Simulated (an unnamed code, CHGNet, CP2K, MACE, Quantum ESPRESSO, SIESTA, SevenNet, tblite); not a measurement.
# CP2K on Na+ TFSI- in propylene carbonate and ethylene carbonate at 330 K (114 atoms): settings against a plane-wave reference

Wanted: CP2K inputs and outputs for Na+ TFSI- in propylene carbonate and ethylene carbonate at 330 K (114 atoms), checked against a plane-wave reference.

Method: the method is named at each step, in CP2K 2026.2.

## (1) Set-up

The cell holds 114 atoms: 2 N, 4 S, 29 O, 29 C, 12 F, 36 H and 2 Na. Cell: a = 11.218 Å, b = 11.218 Å, c = 11.218 Å, α = 90.0°, β = 90.0°, γ = 90.0°. 4 propylene carbonate, 3 ethylene carbonate, 2 Na+, 2 TFSI- placed at random, at 1.5 g/cm³; overlaps pushed apart, then 10 ps at 550 K with Joung-Cheatham ions (J. Phys. Chem. B 112, 9020 (2008)); MMFF94 bonds, angles, torsions, charges and radii (Halgren, J. Comput. Chem. 17, 490 (1996)) in harmonic and 12-6 forms; charges of ions scaled by 0.8. Snapshot after 30 ps at 330 K and fixed volume. Then every atom was moved at random, 0.05 Å r.m.s. a Cartesian component (hydrogen 0.6 of that).

The yardstick, on the same geometry:

```
method                                           : Kohn-Sham DFT, PBE, SSSP efficiency 1.3.0 pseudopotentials, plane waves (Quantum ESPRESSO 7.5); sssp-pbe-1.3.0-efficiency, cutoffs 60/480 Ry, Γ point
r.m.s. force component                           : 3.083 eV/Å
longest force                                    : 18.82 eV/Å
pressure                                         : 6.287 GPa
gap (highest filled to lowest empty level) : 3.766 eV
time                                             : 2.8 min on 4 MPI ranks of Arm Neoverse V2, shared host
CPU time                                         : 11 min
```

## (2) PBE, DZVP-MOLOPT-SR, 800/50 Ry, diagonalisation

Method: Kohn-Sham DFT, PBE, GTH-PBE pseudopotentials, Gaussian and plane waves, DZVP-MOLOPT-SR-GTH, diagonalisation.

Contents of input.inp:

```
&GLOBAL
  PROJECT cell
  RUN_TYPE ENERGY_FORCE
  PRINT_LEVEL LOW
&END GLOBAL
&FORCE_EVAL
  METHOD QS
  STRESS_TENSOR ANALYTICAL
  &DFT
    BASIS_SET_FILE_NAME BASIS_MOLOPT
    POTENTIAL_FILE_NAME GTH_POTENTIALS
    &MGRID
      CUTOFF 800
      REL_CUTOFF 50
      NGRIDS 5
    &END MGRID
    &QS
      EPS_DEFAULT 1.0E-12
    &END QS
    &SCF
      SCF_GUESS ATOMIC
      EPS_SCF 1.0E-06
      MAX_SCF 200
      ADDED_MOS 14
      &DIAGONALIZATION
        ALGORITHM STANDARD
      &END DIAGONALIZATION
      &SMEAR ON
        METHOD FERMI_DIRAC
        ELECTRONIC_TEMPERATURE [K] 580
      &END SMEAR
      &MIXING
        METHOD BROYDEN_MIXING
        ALPHA 0.3
        NBROYDEN 8
      &END MIXING
      &PRINT
        &RESTART OFF
        &END RESTART
      &END PRINT
    &END SCF
    &XC
      &XC_FUNCTIONAL PBE
      &END XC_FUNCTIONAL
    &END XC
    &PRINT
      &MULLIKEN ON
      &END MULLIKEN
      &LOWDIN ON
      &END LOWDIN
      &MO ON
        EIGENVALUES T
        OCCUPATION_NUMBERS T
        MO_INDEX_RANGE 220 243
        &EACH
          QS_SCF 0
        &END EACH
        ADD_LAST NUMERIC
      &END MO
    &END PRINT
  &END DFT
  &SUBSYS
    &CELL
      A 11.21847 0.00000 0.00000
      B 0.00000 11.21847 0.00000
      C 0.00000 0.00000 11.21847
    &END CELL
    &COORD
      SCALED
      N 0.45818 0.52832 0.44128
      S 0.55290 0.59488 0.34800
      O 0.66140 0.59671 0.39742
      O 0.50799 0.68966 0.28813
      C 0.54940 0.47617 0.23739
      F 0.46167 0.40795 0.25158
      F 0.52748 0.51214 0.12485
      F 0.65197 0.41534 0.23012
      S 0.54263 0.44494 0.52482
      O 0.63212 0.39160 0.47942
      O 0.46655 0.37212 0.59680
      C 0.59548 0.55994 0.63111
      F 0.52539 0.66672 0.61929
      F 0.71268 0.58381 0.61571
      F 0.60530 0.51697 0.74992
      N 0.76892 0.05632 0.67292
      S 0.88388 0.95778 0.70701
      O 0.89801 0.85210 0.64766
      O 0.90127 0.93450 0.83201
      C 0.00633 0.06955 0.67861
      F 0.01235 0.07278 0.54677
      F 0.00009 0.17863 0.70710
      F 0.11574 0.02312 0.69723
      S 0.66336 0.96694 0.66919
      O 0.65997 0.87987 0.57108
      O 0.56052 0.03852 0.66813
      C 0.65176 0.87548 0.81142
      F 0.54483 0.83178 0.83079
      F 0.68385 0.93697 0.90888
      F 0.70983 0.77945 0.81252
      C 0.00417 0.40085 0.44955
      C 0.13745 0.41338 0.39258
      C 0.13121 0.32326 0.29268
      O 0.15872 0.20978 0.35659
      C 0.22519 0.23770 0.45585
      O 0.28022 0.16807 0.51876
      O 0.21647 0.36590 0.47998
      H 0.93172 0.44608 0.39556
      H 0.99134 0.31215 0.47835
      H 0.01721 0.46235 0.53484
      H 0.16512 0.49963 0.36964
      H 0.05199 0.31762 0.25206
      H 0.20513 0.32982 0.23404
      C 0.33343 0.89947 0.55951
      C 0.26907 0.81628 0.47799
      C 0.25569 0.85151 0.36145
      O 0.14490 0.77080 0.33286
      C 0.08919 0.73959 0.43719
      O 0.99990 0.70457 0.44796
      O 0.16012 0.79119 0.52626
      H 0.41447 0.93309 0.50762
      H 0.26527 0.97948 0.55988
      H 0.34110 0.87046 0.65341
      H 0.32556 0.72507 0.47635
      H 0.21663 0.93327 0.35549
      H 0.31028 0.83271 0.29704
[... 54 atom lines left out ...]
      H 0.69377 0.22547 0.05940
      H 0.73816 0.16859 0.92564
      Na 0.79243 0.75379 0.49499
      Na 0.42241 0.17981 0.68145
    &END COORD
    &KIND N
      BASIS_SET DZVP-MOLOPT-SR-GTH-q5
      POTENTIAL GTH-PBE-q5
    &END KIND
    &KIND S
      BASIS_SET DZVP-MOLOPT-SR-GTH-q6
      POTENTIAL GTH-PBE-q6
    &END KIND
    &KIND O
      BASIS_SET DZVP-MOLOPT-SR-GTH-q6
      POTENTIAL GTH-PBE-q6
    &END KIND
    &KIND C
      BASIS_SET DZVP-MOLOPT-SR-GTH-q4
      POTENTIAL GTH-PBE-q4
    &END KIND
    &KIND F
      BASIS_SET DZVP-MOLOPT-SR-GTH-q7
      POTENTIAL GTH-PBE-q7
    &END KIND
    &KIND H
      BASIS_SET DZVP-MOLOPT-SR-GTH-q1
      POTENTIAL GTH-PBE-q1
    &END KIND
    &KIND Na
      BASIS_SET DZVP-MOLOPT-SR-GTH-q9
      POTENTIAL GTH-PBE-q9
    &END KIND
  &END SUBSYS
  &PRINT
    &FORCES ON
    &END FORCES
    &STRESS_TENSOR ON
    &END STRESS_TENSOR
  &END PRINT
&END FORCE_EVAL
```

Started as:

```bash
$ OMP_NUM_THREADS=1 mpirun -np 4 cp2k.psmp -i input.inp > output.txt
```

Numbers of over 12 decimals in the logs are rounded to 6 here.

The program printed:

```text
CP2K| version string:                                       CP2K version 2026.2
 CP2K| Input file name                                                 input.inp
 GLOBAL| Basis set file name                                        BASIS_MOLOPT
 GLOBAL| Potential file name                                      GTH_POTENTIALS
 GLOBAL| Run type                                                   ENERGY_FORCE
 GLOBAL| Total number of message passing processes                             4
 GLOBAL| Number of threads for this process                                    1
 TOTAL NUMBERS AND MAXIMUM NUMBERS
  Total number of            - Atomic kinds:                                   7
                             - Atoms:                                        114
                             - Shell sets:                                   114
                             - Shells:                                       498
                             - Primitive Cartesian functions:                570
                             - Cartesian basis functions:                   1262
                             - Spherical basis functions:                   1186
  Maximum angular momentum of- Orbital basis functions:                        2
                             - Local part of the GTH pseudopotential:          2
                             - Non-local part of the GTH pseudopotential:      2
 SCF PARAMETERS         Density guess:                                    ATOMIC
                        max_scf:                                             200
                        eps_scf:                                        1.00E-06
                        added MOs                                        14    0
                        Mixing method:                            BROYDEN_MIXING
                                                charge density mixing in g-space
                        Smear method:                                FERMI_DIRAC
                        Electronic temperature [K]:                        580.0
                        Electronic temperature [a.u.]:                  1.84E-03
                        Accuracy threshold:                             1.00E-10
 Extrapolation method: initial_guess
 Number of electrons:                                                        462
 Number of occupied orbitals:                                                231
 Number of molecular orbitals:                                               245
 Number of orbital functions:                                               1186
 Number of independent orbital functions:                                   1186
 SCF WAVEFUNCTION OPTIMIZATION
  Step     Update method      Convergence         Total energy    Change
     1 NoMix/Diag. 0.30E+00     1.09200814     -1095.8746034122 -1.10E+03
     2 Broy./Diag. 0.30E+00     0.36172066     -1049.8558018510  4.60E+01
     3 Broy./Diag. 0.30E+00     0.09194512     -1088.8324240817 -3.90E+01
     4 Broy./Diag. 0.30E+00     0.02394624     -1097.8658548633 -9.03E+00
     5 Broy./Diag. 0.30E+00     0.03401696     -1098.1357899638 -2.70E-01
     6 Broy./Diag. 0.30E+00     0.01348057     -1098.2629011821 -1.27E-01
     7 Broy./Diag. 0.30E+00     0.00668775     -1097.7318326532  5.31E-01
[...]
17 Broy./Diag. 0.30E+00     0.00000185     -1097.7491982302  2.16E-04
    18 Broy./Diag. 0.30E+00     0.00000139     -1097.7491525769  4.57E-05
    19 Broy./Diag. 0.30E+00     0.00000060     -1097.7491773889 -2.48E-05
  *** SCF run converged in    19 steps ***
  Electronic density on regular grids:       -461.9999999883        0.0000000117
  Core density on regular grids:              461.9999999998       -0.0000000002
  Total charge density on r-space grids:        0.0000000115
  Total charge density g-space grids:           0.0000000115
  Overlap energy of the core charge distribution:               5.72715e-05
  Self energy of the core charge distribution:              -2813.806255
  Core Hamiltonian energy:                                    811.048779
  Hartree energy:                                            1156.139431
  Exchange-correlation energy:                               -251.131189
  Electronic entropic energy:                                  -0.000000
  Fermi energy:                                                 0.052662
  Total energy:                                             -1097.749177
  Total energy (extrapolated to T->0):                      -1097.749177
 MO| EIGENVALUES AND OCCUPATION NUMBERS
 MO|
 MO|  Index      Eigenvalue [a.u.]        Eigenvalue [eV]             Occupation
 MO|    220              -0.063310              -1.722743               2.000000
 MO|    221              -0.057526              -1.565359               2.000000
 MO|    222              -0.055291              -1.504544               2.000000
 MO|    223              -0.051443              -1.399844               2.000000
 MO|    224              -0.049634              -1.350597               2.000000
 MO|    225              -0.048730              -1.326005               2.000000
[...]
MO|    241               0.187372               5.098663               0.000000
 MO|    242               0.190138               5.173923               0.000000
 MO|    243               0.192612               5.241234               0.000000
 MO| Sum:                                                             462.000000
 MO| E(Fermi):            0.052662 a.u.          1.433016 eV
 MO| Band gap:            0.138655 a.u.          3.772983 eV
 !-----------------------------------------------------------------------------!
                     Mulliken Population Analysis
 #  Atom  Element  Kind  Atomic population                           Net charge
       1     N        1          5.542417                             -0.542417
       2     S        2          5.429634                              0.570366
       3     O        3          6.259953                             -0.259953
       4     O        3          6.230690                             -0.230690
       5     C        4          3.863785                              0.136215
       6     F        5          7.050832                             -0.050832
[...]
# Total charge                            462.000000                 -0.000000
 !-----------------------------------------------------------------------------!
 LOWDIN POPULATION ANALYSIS
 #  Atom  Element  Kind  Atomic population                           Net charge
[...]
112     H        6          0.943143                              0.056857
     113     Na       7          8.478406                              0.521594
     114     Na       7          8.391011                              0.608989
 # Total charge                            462.000000                 -0.000000
 ENERGY| Total FORCE_EVAL ( QS ) energy [hartree]          -1097.749183
 FORCES| Atomic forces [hartree/bohr]
 FORCES|   Atom     x               y               z               |f|
 FORCES|      1  2.70646710E-02  9.41716000E-03 -6.93666980E-03   2.94838381E-02
 FORCES|      2 -1.43903023E-01 -1.28663838E-01  1.13850947E-03   1.93038233E-01
 FORCES|      3  1.95921372E-01  2.93922007E-02  6.26583266E-02   2.07786312E-01
 FORCES|      4 -6.32322962E-02  1.22953719E-01 -6.39623027E-02   1.52338822E-01
 FORCES|      5  4.11665804E-02  3.46347983E-02 -4.62975683E-02   7.09769077E-02
 FORCES|      6 -7.29544742E-02 -8.32913680E-02  3.72512309E-02   1.16822350E-01
[...]
FORCES|    112  2.52812073E-03 -3.85902421E-02 -3.29188983E-02   5.07863372E-02
 FORCES|    113 -5.69408477E-03  1.74568672E-03 -2.12255837E-03   6.32260054E-03
 FORCES|    114 -9.73077373E-03  8.43226873E-03  8.78197429E-03   1.55857045E-02
 FORCES| Sum    -2.16013100E-02  1.29062072E-02  2.25818594E-04
 FORCES| Total atomic force                                       2.51642162E-02
 STRESS| Analytical stress tensor [bar]
 STRESS|                        x                   y                   z
 STRESS|      x        8.58630664516E+04  -1.12633019038E+04  -5.10049112310E+03
 STRESS|      y       -1.12633019038E+04   6.54962705804E+04  -7.18444867182E+02
 STRESS|      z       -5.10049112310E+03  -7.18444867182E+02   5.82068197047E+04
 STRESS| 1/3 Trace                                             6.98553855789E+04
```

Banners, paths, timers and routine set-up lines are dropped from the logs unmarked, and long logs keep their key lines alone; longer cuts are marked.

Numbers from this run, and their distance from the reference:

```
r.m.s. force component                           : 3.176 eV/Å
r.m.s. difference of force components            : 158.4 meV/Å
longest difference of force vectors              : 900.9 meV/Å
force difference over r.m.s. force               : 5.136 %
slope of forces against the reference's          : 1.029
correlation of force components                  : 0.9992
gap (highest filled to lowest empty level) : 3.773 eV
gap difference                                   : 0.0072 eV
pressure                                         : 6.986 GPa
pressure difference                              : 0.6988 GPa
```

Length of the force difference by element (eV/Å):

```
element  atoms   mean  most
      C     29   0.28  0.62
      F     12   0.20  0.33
      H     36  0.066  0.23
      N      2   0.12  0.16
     Na      2   0.62  0.90
      O     29   0.31  0.71
      S      4   0.41  0.52
```

Levels nearest the highest filled one (eV from it): -0.98, -0.82, -0.76, -0.65, -0.60, -0.58, -0.48, -0.48, -0.30, -0.21, -0.14, 0.00, 3.77, 4.27, 4.49, 4.90, 5.00, 5.17, 5.38, 5.46, 5.54, 5.84, 5.92, 5.99.

The surroundings of N1, one of the 2 N atoms, nearest first, numbered as they follow in the input and with coordinates relative to it.

```
atom      x      y      z  distance (Å)  Mulliken charge (e)      Fx     Fy  Fz (eV/Å)
  N1   0.00   0.00   0.00          0.00                -0.54    1.39   0.48      -0.36
  S9   0.95  -0.94   0.94          1.63                 0.50  -15.33   8.72       7.01
  S2   1.06   0.75  -1.05          1.67                 0.57   -7.40  -6.62       0.06
  O3   2.28   0.77  -0.49          2.46                -0.26   10.07   1.51       3.22
 O11   0.09  -1.75   1.74          2.47                -0.40   -1.47  -0.75       1.35
 O10   1.95  -1.53   0.43          2.52                -0.04   15.04  -8.59      -7.39
  F6   0.04  -1.35  -2.13          2.52                -0.05   -3.75  -4.28       1.92
  O4   0.56   1.81  -1.72          2.56                -0.23   -3.25   6.32      -3.29
  C5   1.02  -0.59  -2.29          2.57                 0.14    2.12   1.78      -2.38
 F13   0.75   1.55   2.00          2.64                -0.13    1.72  -2.03       1.24
 C12   1.54   0.35   2.13          2.65                 0.18    0.34   0.38       1.82
 H54  -1.49   2.21   0.39          2.69                 0.12   -1.17   1.68       0.03
```

Forces lie 5.1 % from the reference's.

The forces add up to 1.3 eV/Å instead of zero, usually a sign of too coarse a grid.

(Continued in part 2 of 3.)

[Also dropped from logs without a mark: logging warnings of Python, and SIESTA's first energy breakdown and zero terms.]

[Logs are printed without paths, hosts, clocks, repeated set-up lines and the standing remarks that a program may print on its own settings, such as how far it seeks lower states.]

[Hosts, paths, dates, database ids (printed as entryN), source tags and the programs' standing remarks are cut or masked in the printed files.]

[The MMFF94 radii named for the starting cell were scaled by 0.96; in molecules described by MMFF94, hydrogen bound to N, O or S took a small fixed 12-6 site in their place.]
